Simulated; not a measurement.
**V_Al-V_O in TiAl2O5 (Cmcm), charge +1**

How does the lattice of TiAl2O5 (Cmcm) respond to V_Al-V_O at charge +1, and which states lie at the filling edge? The model is a cell of 96 host atoms with 1 Al and 1 O taken out.

Program: an electronic-structure code. Level of theory: plane-wave PAW DFT, PBEsol; relaxation and single points of a defect supercell at fixed charge in a uniform background. Results are calculated unless marked as measured.

## (1) Set-up

The cell holds 94 atoms: 12 Ti, 23 Al and 59 O. Its edges and angles: a = 10.812 Å, b = 10.030 Å, c = 9.641 Å, α = 90.0°, β = 90.0°, γ = 111.1°. It derives from TiAl2O5 (space group Cmcm). Nearest the centre at fractional (0.484, 0.452, 0.586): O46 at 1.97 Å, O40 at 2.23 Å, O9 at 2.23 Å, Al53 at 2.24 Å, O45 at 2.36 Å, Ti49 at 2.69 Å, O41 at 2.88 Å, O59 at 2.98 Å. The cell carries charge +1.

Known beforehand: the electronic dielectric constant, (4.04, 4.01, 4.42), and the static one, (10.47, 9.50, 23.16), computed on the host (DFPT, PBEsol).

The cell's shortest repeat is 9.6 Å.

## (2) Geometry, PBEsol

Each atom starts 0.05 Å or so off its site in a random direction. Forces are taken at the zone centre alone. The cell holds 1 electron fewer than the neutral one, with a uniform background that keeps it neutral on the whole.

A first try with fixed occupations did not converge (60 cycles in all, 30 s). This run has a Fermi–Dirac width of 0.01 eV.

File qp1.relax_smeared/input.yaml:

```yaml
crystal:
  lattice:
    - [-10.81153327, 0.0, 0.0]
    - [3.60384442, -9.36046466, 0.0]
    - [0.0, 0.0, 9.64149422]
  atoms:
    - { symbol: Ti, position: [0.10503818, 0.31511455, 0.25] }
    - { symbol: Ti, position: [0.22829515, 0.18488545, 0.75] }
[... 2 atom lines left out ...]
    - { symbol: Al, position: [0.11974583, 0.3592375, 0.55614979] }
    - { symbol: Al, position: [0.2135875, 0.1407625, 0.44385021] }
[... 1 atom line left out ...]
    - { symbol: O, position: [0.27078353, 0.31235059, 0.93325666] }
    - { symbol: O, position: [0.27078353, 0.31235059, 0.56674334] }
    - { symbol: O, position: [0.0625498, 0.18764941, 0.43325666] }
[... 2 atom lines left out ...]
    - { symbol: O, position: [0.24526147, 0.2357844, 0.25] }
    - { symbol: O, position: [0.08807187, 0.2642156, 0.75] }
    - { symbol: O, position: [0.15177377, 0.4553213, 0.38239659] }
    - { symbol: O, position: [0.18155957, 0.0446787, 0.61760341] }
[... 1 atom line left out ...]
    - { symbol: Ti, position: [0.22829515, 0.68488545, 0.75] }
[... 3 atom lines left out ...]
    - { symbol: Al, position: [0.2135875, 0.6407625, 0.44385021] }
[... 5 atom lines left out ...]
    - { symbol: O, position: [0.18155957, 0.5446787, 0.88239659] }
[... 3 atom lines left out ...]
    - { symbol: O, position: [0.18155957, 0.5446787, 0.61760341] }
    - { symbol: Ti, position: [0.43837152, 0.31511455, 0.25] }
    - { symbol: Ti, position: [0.56162848, 0.18488545, 0.75] }
    - { symbol: Al, position: [0.45307917, 0.3592375, 0.94385021] }
[... 1 atom line left out ...]
    - { symbol: Al, position: [0.54692083, 0.1407625, 0.44385021] }
[... 1 atom line left out ...]
    - { symbol: O, position: [0.60411686, 0.31235059, 0.93325666] }
    - { symbol: O, position: [0.60411686, 0.31235059, 0.56674334] }
    - { symbol: O, position: [0.39588314, 0.18764941, 0.43325666] }
    - { symbol: O, position: [0.4851071, 0.4553213, 0.11760341] }
[... 1 atom line left out ...]
    - { symbol: O, position: [0.5785948, 0.2357844, 0.25] }
    - { symbol: O, position: [0.4214052, 0.2642156, 0.75] }
    - { symbol: O, position: [0.4851071, 0.4553213, 0.38239659] }
    - { symbol: O, position: [0.5148929, 0.0446787, 0.61760341] }
[... 1 atom line left out ...]
    - { symbol: Ti, position: [0.56162848, 0.68488545, 0.75] }
[... 2 atom lines left out ...]
    - { symbol: Al, position: [0.45307917, 0.8592375, 0.55614979] }
    - { symbol: Al, position: [0.54692083, 0.6407625, 0.44385021] }
[... 2 atom lines left out ...]
    - { symbol: O, position: [0.60411686, 0.81235059, 0.56674334] }
    - { symbol: O, position: [0.39588314, 0.68764941, 0.43325666] }
[... 1 atom line left out ...]
    - { symbol: O, position: [0.5148929, 0.5446787, 0.88239659] }
    - { symbol: O, position: [0.5785948, 0.7357844, 0.25] }
    - { symbol: O, position: [0.4214052, 0.7642156, 0.75] }
[... 5 atom lines left out ...]
    - { symbol: Al, position: [0.7864125, 0.3592375, 0.55614979] }
[... 4 atom lines left out ...]
    - { symbol: O, position: [0.72921647, 0.18764941, 0.43325666] }
[... 3 atom lines left out ...]
    - { symbol: O, position: [0.75473853, 0.2642156, 0.75] }
    - { symbol: O, position: [0.81844043, 0.4553213, 0.38239659] }
[... 2 atom lines left out ...]
    - { symbol: Ti, position: [0.89496182, 0.68488545, 0.75] }
[... 2 atom lines left out ...]
    - { symbol: Al, position: [0.7864125, 0.8592375, 0.55614979] }
    - { symbol: Al, position: [0.88025417, 0.6407625, 0.44385021] }
[... 3 atom lines left out ...]
    - { symbol: O, position: [0.72921647, 0.68764941, 0.43325666] }
[... 1 atom line left out ...]
    - { symbol: O, position: [0.84822623, 0.5446787, 0.88239659] }
[... 1 atom line left out ...]
    - { symbol: O, position: [0.75473853, 0.7642156, 0.75] }
[... 1 atom line left out ...]
    - { symbol: O, position: [0.84822623, 0.5446787, 0.61760341] }
  host:
    repeats: [3, 2, 1]
    atoms:
      - { symbol: Ti, position: [0.31511455, 0.6302291, 0.25] }
      - { symbol: Ti, position: [0.68488545, 0.3697709, 0.75] }
      # ... 14 more atoms of the perfect host
total_charge: 1
basis:
  ecutwfc: 420
  xc_grid: 2
hamiltonian:
  xc: pbesol
kpoints:
  mp_grid: { grid: [1, 1, 1] }
scf:
  occupations: { method: fermi_dirac, width: 0.01 }
  max_iter: 60
output:
  forces: true
  charged_corrections:
    epsilon: [4.04, 4.01, 4.42]
    static_epsilon: [10.47, 9.5, 23.16]
    defect_position: [0.483968, 0.451903, 0.586257]
relax:
  f_tol: 0.02
  max_steps: 80
  random_displacement: { amplitude: 0.05, seed: 6941 }
checkpoint:
  write: "../qp1.relax_smeared.run"
  compress: false
  write_wavefunctions: true
  write_every: 100000
```

Run with:

```bash
$ dft run input.yaml --threads 4 --pin off --max-ram 6594MiB --backend cpu --events-out ev --progress --plain --runs-dir out
```

Numbers of over 12 decimals in the logs are rounded to 6 here.

The log of the run:

```text
[... repeated set-up lines and file paths are left out, and long positions are rounded to six places ...]
Engine: dft, aarch64-unknown-linux-gnu
Pseudopotentials: kind: paw
Pseudopotential: Ti, paw, valence charge 12, recommended cutoff 420 eV (normal), Ti.paw
Pseudopotential: Al, paw, valence charge 3, recommended cutoff 420 eV (normal), Al.paw
Pseudopotential: O, paw, valence charge 6, recommended cutoff 420 eV (normal), O.paw
Functional definition: PBEsol
  exchange = pbesol_x
  correlation = pbesol_c
Crystal: 94 atoms, lattice volume = 975.729 Å³
Basis set: ecut = 420 eV, 19047 PW (Γ), exchange–correlation on 150×144×144 points (8 copies of the dense FFT grid, shifted against one another)
Bands: 377, of which v1, the nominal top of the filled ones, is band 283 counted from 1 (282 counted from 0)
Symmetry: 1 space group operations
k-points: 1
Non-local potential: Ti, projectors of the file, l = 0: 3, l = 1: 2, l = 2: 3, l = 3: 1
Non-local potential: Al, projectors of the file, l = 0: 2, l = 1: 2, l = 2: 1
Non-local potential: O, projectors of the file, l = 0: 2, l = 1: 2, l = 2: 1
PAW form: soft (Blöchl's): semilocal exchange-correlation on the pseudo side does not see the compensation charge
PAW frozen core: Ti, regenerated for the run's functional, and the local potential with it (the file was generated under x = pbe(κ = 0.804, μ = 0.219515), c = pbe(β = 0.066725))
PAW frozen core: Al, regenerated for the run's functional, and the local potential with it (the file was generated under x = pbe(κ = 0.804, μ = 0.219515), c = pbe(β = 0.066725))
PAW frozen core: O, regenerated for the run's functional, and the local potential with it (the file was generated under x = pbe(κ = 0.804, μ = 0.219515), c = pbe(β = 0.066725))
PAW one-centre angular grid: Ti, 590 points (default); XC on 64 Gauss nodes
PAW one-centre angular grid: Al, 110 points (default); XC on 64 Gauss nodes
PAW one-centre angular grid: O, 110 points (default); XC on 64 Gauss nodes
Initial density: superposition of atomic densities (neutral atoms scaled as one to the charged cell's electrons: chi_scale 0, normalization atom), corrected by the library's trained network
Initial wavefunctions: pseudopotential atomic-orbital guess
Functional: x = pbesol(κ = 0.804, μ = 0.123457), c = pbesol(β = 0.046)
SCF iter   1: F=—  HF=-74977.871623 eV  |F-HF|=—  |Δ(HF+E_count)|=         —  Δρ=2.75e-2  dr2=9.87e0  ethr=1.77e-3  ⟨swp⟩=6.0  Hψ=1450  notcnv=0  defer=83
preconditioner: auto → Resta (q_TF=auto, 2.492 Å⁻¹)  ε∞=5.3  [insulator: Δε(μ)=0.195 eV  Ē_g=12.384 eV  σ=0.010 eV  W_gap=1.00  n_scr=250 (ndim 8)  ℏωp=25.8 eV  f_vac=0.060  D(μ)=0.02/eV (n_scr^D=0)  ε∞_Penn≈5.3]
SCF iter   2: F=—  HF=-74978.415579 eV  |F-HF|=—  |Δ(HF+E_count)|=   5.44e-1  Δρ=3.67e-2  dr2=1.38e1  ethr=1.74e-3  ⟨swp⟩=2.0  Hψ=671  notcnv=0  defer=89
SCF iter   3: F=—  HF=-74977.646370 eV  |F-HF|=—  |Δ(HF+E_count)|=   7.69e-1  Δρ=3.37e-2  dr2=1.41e1  ethr=1.74e-3  ⟨swp⟩=2.0  Hψ=443  notcnv=0  defer=89
SCF iter   4: F=—  HF=-74976.730843 eV  |F-HF|=—  |Δ(HF+E_count)|=   9.16e-1  Δρ=1.77e-2  dr2=3.43e0  ethr=1.74e-3  ⟨swp⟩=2.0  Hψ=467  notcnv=0  defer=89
SCF iter   5: F=—  HF=-74976.980845 eV  |F-HF|=—  |Δ(HF+E_count)|=   2.50e-1  Δρ=2.33e-2  dr2=5.77e0  ethr=6.06e-4  ⟨swp⟩=2.0  Hψ=443  notcnv=0  defer=89
SCF iter   6: F=—  HF=-74976.675038 eV  |F-HF|=—  |Δ(HF+E_count)|=   3.06e-1  Δρ=1.19e-2  dr2=1.29e0  ethr=6.06e-4  ⟨swp⟩=2.0  Hψ=290  notcnv=0  defer=89
SCF iter   7: F=—  HF=-74976.696215 eV  |F-HF|=—  |Δ(HF+E_count)|=   2.12e-2  Δρ=2.05e-2  dr2=4.35e0  ethr=2.28e-4  ⟨swp⟩=2.0  Hψ=313  notcnv=0  defer=89  recentre
SCF iter   8: F=—  HF=-74976.635253 eV  |F-HF|=—  |Δ(HF+E_count)|=   6.10e-2  Δρ=1.44e-2  dr2=2.02e0  ethr=2.28e-4  ⟨swp⟩=2.0  Hψ=292  notcnv=0  defer=89
SCF iter   9: F=—  HF=-74976.574258 eV  |F-HF|=—  |Δ(HF+E_count)|=   6.10e-2  Δρ=7.75e-3  dr2=5.34e-1  ethr=2.28e-4  ⟨swp⟩=1.0  Hψ=434  notcnv=0  defer=89
SCF iter  10: F=—  HF=-74976.565726 eV  |F-HF|=—  |Δ(HF+E_count)|=   8.53e-3  Δρ=5.97e-3  dr2=3.48e-1  ethr=9.43e-5  ⟨swp⟩=1.0  Hψ=288  notcnv=0  defer=89
SCF iter  11: F=—  HF=-74976.562301 eV  |F-HF|=—  |Δ(HF+E_count)|=   3.43e-3  Δρ=2.99e-3  dr2=1.11e-1  ethr=6.15e-5  ⟨swp⟩=1.0  Hψ=288  notcnv=0  defer=89
SCF iter  12: F=—  HF=-74976.564673 eV  |F-HF|=—  |Δ(HF+E_count)|=   2.37e-3  Δρ=4.72e-3  dr2=2.57e-1  ethr=1.96e-5  ⟨swp⟩=1.0  Hψ=288  notcnv=0  defer=89  recentre
SCF iter  13: F=—  HF=-74976.561895 eV  |F-HF|=—  |Δ(HF+E_count)|=   2.78e-3  Δρ=2.33e-3  dr2=6.72e-2  ethr=1.96e-5  ⟨swp⟩=2.0  Hψ=289  notcnv=0  defer=89
SCF iter  14: F=—  HF=-74976.561236 eV  |F-HF|=—  |Δ(HF+E_count)|=   6.60e-4  Δρ=1.59e-3  dr2=3.32e-2  ethr=1.19e-5  ⟨swp⟩=1.0  Hψ=288  notcnv=0  defer=89
SCF iter  15: F=—  HF=-74976.561044 eV  |F-HF|=—  |Δ(HF+E_count)|=   1.92e-4  Δρ=7.18e-4  dr2=4.54e-3  ethr=5.86e-6  ⟨swp⟩=1.0  Hψ=288  notcnv=0  defer=89
SCF iter  16: F=—  HF=-74976.562872 eV  |F-HF|=—  |Δ(HF+E_count)|=   1.83e-3  Δρ=6.80e-4  dr2=4.49e-3  ethr=8.02e-7  ⟨swp⟩=1.0  Hψ=288  notcnv=0  defer=89
SCF iter  17: F=—  HF=-74976.562885 eV  |F-HF|=—  |Δ(HF+E_count)|=   1.38e-5  Δρ=3.89e-4  dr2=1.57e-3  ethr=7.94e-7  ⟨swp⟩=1.0  Hψ=288  notcnv=0  defer=89
SCF iter  18: F=—  HF=-74976.562880 eV  |F-HF|=—  |Δ(HF+E_count)|=   5.08e-6  Δρ=1.52e-4  dr2=3.17e-4  ethr=2.78e-7  ⟨swp⟩=1.0  Hψ=288  notcnv=0  defer=89
SCF iter  19: F=—  HF=-74976.562892 eV  |F-HF|=—  |Δ(HF+E_count)|=   1.19e-5  Δρ=7.67e-5  dr2=7.71e-5  ethr=5.59e-8  ⟨swp⟩=1.0  Hψ=288  notcnv=0  defer=89
SCF iter  20: F=—  HF=-74976.562905 eV  |F-HF|=—  |Δ(HF+E_count)|=   1.29e-5  Δρ=9.44e-5  dr2=1.16e-4  ethr=1.36e-8  ⟨swp⟩=2.0  Hψ=289  notcnv=0  defer=89
SCF iter  21: F=-74976.562909 eV  HF=-74976.562909 eV  |F-HF|=6.09e-8  |Δ(HF+E_count)|=   4.22e-6  Δρ=1.63e-5  dr2=2.37e-6  ethr=1.77e-9  ⟨swp⟩=2.0  Hψ=941  notcnv=0
SCF 1 converged in 21 iterations: F = -74976.562909 eV  dr2 = 2.37e-6
  greatest PAW one-centre occupation: 0.999 electrons in one spin orbital (limit 2), on the Ti atom at site 47 (counted from 0), in its partial waves of l = 0
relax step   1: F+E_penalty+E_count = -74976.56290938 eV  Δ(F+E_penalty+E_count) = +0.000e0 eV  max|allowed force component| = 3.976e0 eV/Å  Δτ_max = 0.0000 Å  (21 SCF iters, dr2 threshold 1.00e-5 eV, accepted)
[... the SCF cycles and remarks between the steps are left out from here to the last step ...]
relax step   2: F+E_penalty+E_count = -74979.57166452 eV  Δ(F+E_penalty+E_count) = -3.009e0 eV  max|allowed force component| = 2.065e0 eV/Å  Δτ_max = 0.1540 Å  (19 SCF iters, dr2 threshold 1.00e-4 eV, accepted)
relax step   3: F+E_penalty+E_count = -74981.11184917 eV  Δ(F+E_penalty+E_count) = -1.540e0 eV  max|allowed force component| = 5.299e-1 eV/Å  Δτ_max = 0.2000 Å  (19 SCF iters, dr2 threshold 1.00e-4 eV, accepted)
relax step   4: F+E_penalty+E_count = -74980.97855397 eV  Δ(F+E_penalty+E_count) = +1.333e-1 eV  max|allowed force component| = 1.012e0 eV/Å  Δτ_max = 0.2000 Å  (19 SCF iters, dr2 threshold 1.85e-5 eV, rejected (line search))
relax step   5: F+E_penalty+E_count = -74981.29511468 eV  Δ(F+E_penalty+E_count) = -1.833e-1 eV  max|allowed force component| = 1.658e-1 eV/Å  Δτ_max = 0.1000 Å  (30 SCF iters, accepted)
relax step   6: F+E_penalty+E_count = -74981.28643680 eV  Δ(F+E_penalty+E_count) = +8.678e-3 eV  max|allowed force component| = 3.869e-1 eV/Å  Δτ_max = 0.0670 Å  (20 SCF iters, dr2 threshold 1.81e-6 eV, rejected (line search))
relax step   7: F+E_penalty+E_count = -74981.30771530 eV  Δ(F+E_penalty+E_count) = -1.260e-2 eV  max|allowed force component| = 1.133e-1 eV/Å  Δτ_max = 0.0198 Å  (26 SCF iters, accepted)
relax step   8: F+E_penalty+E_count = -74981.31310540 eV  Δ(F+E_penalty+E_count) = -5.390e-3 eV  max|allowed force component| = 6.456e-2 eV/Å  Δτ_max = 0.0176 Å  (18 SCF iters, dr2 threshold 1.26e-6 eV, accepted)
relax step   9: F+E_penalty+E_count = -74981.31406886 eV  Δ(F+E_penalty+E_count) = -9.635e-4 eV  max|allowed force component| = 2.954e-2 eV/Å  Δτ_max = 0.0070 Å  (16 SCF iters, dr2 threshold 1.35e-6 eV, accepted)
SCF iter   1: F=—  HF=-74981.313047 eV  |F-HF|=—  |Δ(HF+E_count)|=         —  Δρ=7.69e-4  dr2=5.94e-3  ethr=1.32e-5  ⟨swp⟩=4.0  Hψ=620  notcnv=0  defer=87
SCF iter   2: F=—  HF=-74981.312949 eV  |F-HF|=—  |Δ(HF+E_count)|=   9.78e-5  Δρ=6.16e-4  dr2=1.89e-3  ethr=1.05e-6  ⟨swp⟩=2.0  Hψ=435  notcnv=0  defer=87
SCF iter   3: F=—  HF=-74981.312773 eV  |F-HF|=—  |Δ(HF+E_count)|=   1.76e-4  Δρ=2.10e-4  dr2=4.43e-4  ethr=3.33e-7  ⟨swp⟩=3.0  Hψ=581  notcnv=0  defer=87
SCF iter   4: F=—  HF=-74981.312782 eV  |F-HF|=—  |Δ(HF+E_count)|=   9.35e-6  Δρ=1.99e-4  dr2=5.17e-4  ethr=7.83e-8  ⟨swp⟩=2.0  Hψ=578  notcnv=0  defer=87
SCF iter   5: F=—  HF=-74981.312735 eV  |F-HF|=—  |Δ(HF+E_count)|=   4.75e-5  Δρ=1.07e-4  dr2=1.44e-4  ethr=7.83e-8  ⟨swp⟩=2.0  Hψ=382  notcnv=0  defer=87
SCF iter   6: F=—  HF=-74981.312743 eV  |F-HF|=—  |Δ(HF+E_count)|=   7.97e-6  Δρ=7.05e-5  dr2=6.50e-5  ethr=2.54e-8  ⟨swp⟩=2.0  Hψ=440  notcnv=0  defer=87
SCF iter   7: F=—  HF=-74981.314472 eV  |F-HF|=—  |Δ(HF+E_count)|=   1.73e-3  Δρ=4.20e-5  dr2=2.26e-5  ethr=1.15e-8  ⟨swp⟩=2.0  Hψ=383  notcnv=0  defer=87
SCF iter   8: F=—  HF=-74981.314471 eV  |F-HF|=—  |Δ(HF+E_count)|=   2.46e-7  Δρ=2.60e-5  dr2=9.56e-6  ethr=3.99e-9  ⟨swp⟩=2.0  Hψ=395  notcnv=0  defer=87
SCF iter   9: F=—  HF=-74981.314471 eV  |F-HF|=—  |Δ(HF+E_count)|=   3.83e-7  Δρ=1.62e-5  dr2=3.37e-6  ethr=1.69e-9  ⟨swp⟩=2.0  Hψ=448  notcnv=0  defer=87
SCF iter  10: F=—  HF=-74981.314471 eV  |F-HF|=—  |Δ(HF+E_count)|=   1.37e-7  Δρ=1.11e-5  dr2=1.52e-6  ethr=5.96e-10  ⟨swp⟩=1.0  Hψ=290  notcnv=0  defer=87
SCF iter  11: F=—  HF=-74981.314471 eV  |F-HF|=—  |Δ(HF+E_count)|=   7.65e-8  Δρ=7.77e-6  dr2=8.42e-7  ethr=2.69e-10  ⟨swp⟩=2.0  Hψ=447  notcnv=0  defer=87
SCF iter  12: F=—  HF=-74981.314471 eV  |F-HF|=—  |Δ(HF+E_count)|=   5.74e-8  Δρ=5.80e-6  dr2=4.43e-7  ethr=1.49e-10  ⟨swp⟩=2.0  Hψ=460  notcnv=0  defer=87
SCF iter  13: F=—  HF=-74981.314471 eV  |F-HF|=—  |Δ(HF+E_count)|=   2.54e-8  Δρ=3.57e-6  dr2=1.52e-7  ethr=7.83e-11  ⟨swp⟩=2.0  Hψ=463  notcnv=0  defer=87
SCF iter  14: F=-74981.314471 eV  HF=-74981.314471 eV  |F-HF|=5.85e-8  |Δ(HF+E_count)|=   7.99e-9  Δρ=2.56e-6  dr2=7.25e-8  ethr=1.77e-11  ⟨swp⟩=3.0  Hψ=947  notcnv=0
SCF 10 converged in 14 iterations: F = -74981.314471 eV  dr2 = 7.25e-8
relax step  10: F+E_penalty+E_count = -74981.31447058 eV  Δ(F+E_penalty+E_count) = -4.017e-4 eV  max|allowed force component| = 1.488e-2 eV/Å  Δτ_max = 0.0033 Å  (14 SCF iters, accepted)
NSCF: frozen V_eff on 1 k-points
the band table was solved once a step of the walk had ended and its energy, with any forces and stress, was formed, with the checks that follow a solve (1612 applications of the Hamiltonian). They found nothing against the state; [...]
SCF converged after 14 iterations
Free energy (F): -74981.314471 eV
Harris-Foulkes:  -74981.314471 eV  (|F-HF|=5.85e-8)
Internal energy: -74981.290343 eV  (E = F + TS)
E sigma→0 (E₀):  -74981.302407 eV
Entropy (-TS):   -0.024127 eV (-0.257 meV/atom)
Fermi energy:    6.539222 eV
--- Per-component energies (eV) ---
  E_band       = -2960.576146
  E_kinetic    = 14304.233712
  E_local      = -37673.071043  (includes V_loc(G=0)·N_el)
  E_nonlocal   = 3107.446150
  E_hartree    = 14616.094657
  E_xc         = -6420.636483
  E_vxc        = -7719.871919  (∫ρ·V_xc dr)
  E_paw        = -31706.919093  (= ΣΔE_a)
  E_vpaw       = -4211.651827  (= ΣTr[D̂ρ^β])
  E_aug_tail   = 0.147518  (compensation charges beyond the density's cutoff)
  E_ewald      = -31212.780557
  E_core_change = 4.194796  (= ΣΔE_core)
  E_smearing   = -0.024127  (= −TS)
  E_closure    = -0.000000  (closes the sum)
  E_deformation_potential = 16.678357  (in the stress; not in F)
  Σ components = -74981.314471   (vs F -74981.314471, Δ=0.00e0)
--- Forces (eV/Å), atoms counted from 1 ---
  atom   1  Ti     0.00612106    -0.00198185    -0.00331135
  atom   2  Ti     0.00178239     0.00368866     0.00412318
  [... 6 atoms left out ...]
  atom   9  O     -0.00095796     0.00014722    -0.00084748
  [... 30 atoms left out ...]
  atom  40  O      0.00115519     0.00182526     0.00365311
  atom  41  O     -0.00451485    -0.00410562    -0.01029806
  [... 3 atoms left out ...]
  atom  45  O     -0.00962846    -0.00004410     0.00105171
  atom  46  O      0.00034240     0.01487580    -0.00152572
  [... 2 atoms left out ...]
  atom  49  Ti    -0.00149071     0.00158204     0.00580024
  [... 3 atoms left out ...]
  atom  53  Al     0.00223196    -0.00069346    -0.00576770
  [... 3 atoms left out ...]
  atom  57  O      0.00785040     0.00065929    -0.00082065
  [... 1 atom left out ...]
  atom  59  O      0.00058193     0.00733001     0.00571530
  [... 28 atoms left out ...]
  atom  88  O     -0.00689626     0.00087800     0.00033000
  [... 6 atoms left out ...]
  max |Σ_I F_I| component: 7.36e-5 eV/Å
--- Charged-cell corrections in eV (Makov–Payne, q = +1.000 e, ε = [10.470, 9.500, 23.160]) ---
  F (periodic)     = -74981.314471  (uncorrected; the corrections below are reported, never added to it)
  E_corr1          = +0.145203  (monopole, q²α_M/2ε̄L, of the cell on which ε is isotropic)
  F Makov-Payne    = -74981.169268  (F + E_corr1; no measured alignment; for a localised charge, not one spread in a band: unchecked)
  no potential alignment in this run, which stands beside a crystal: run the host's input off dft write-host-input, and read the two finished runs by dft place-levels (neither reads a slab, a wire or a sheet, whose cell leaves a vacuum)
--- Band table (eV) ---
  k-point 0: bands = ["-49.8872", "-49.6066", "-49.5595", "-49.5330", [... 369 left out ...] "16.9629", "17.0904", "17.3099", "17.3657"]
--- Relaxed structure (10 steps of the walk, 8 accepted, 0 SCFs on fresh bases) ---
  F+E_penalty+E_count = -74981.31447058 eV   max|allowed force component| = 1.488e-2 eV/Å
  atoms:
    - { symbol: Ti, position: [0.104428, 0.314117, 0.250348] }
    - { symbol: Ti, position: [0.234837, 0.193218, 0.745060] }
    [... 6 atoms left out ...]
    - { symbol: O, position: [0.259218, 0.300903, 0.569027] }
    [... 30 atoms left out ...]
    - { symbol: O, position: [0.607078, 0.299409, 0.570757] }
    - { symbol: O, position: [0.390403, 0.167920, 0.409388] }
    [... 3 atoms left out ...]
    - { symbol: O, position: [0.418289, 0.255264, 0.770838] }
    - { symbol: O, position: [0.485881, 0.459292, 0.384473] }
    [... 2 atoms left out ...]
    - { symbol: Ti, position: [0.568948, 0.708131, 0.771376] }
    [... 3 atoms left out ...]
    - { symbol: Al, position: [0.547345, 0.643458, 0.420261] }
    [... 3 atoms left out ...]
    - { symbol: O, position: [0.394972, 0.684954, 0.431110] }
    [... 1 atom left out ...]
    - { symbol: O, position: [0.515253, 0.546698, 0.866014] }
    [... 28 atoms left out ...]
    - { symbol: O, position: [0.727676, 0.684347, 0.430581] }
    [... 6 atoms left out ...]
```

It took 2.9 min on 4 threads of Arm Neoverse V2, shared host; peak memory 1.4 GiB.

(Continued in part 2 of 2.)

[Logs are printed without paths, hosts, clocks, repeated set-up lines and the standing remarks that a program may print on its own settings, such as how far it seeks lower states.]

[Hosts, paths, dates, database ids (printed as entryN), source tags and the programs' standing remarks are cut or masked in the printed files.]

[A defect's name tells the site on which it was built; relaxed atoms can leave that site.]

[For some hosts the program warned that the k-mesh of the response run may be too coarse for force constants and the static dielectric constant; such warnings are not shown here.]
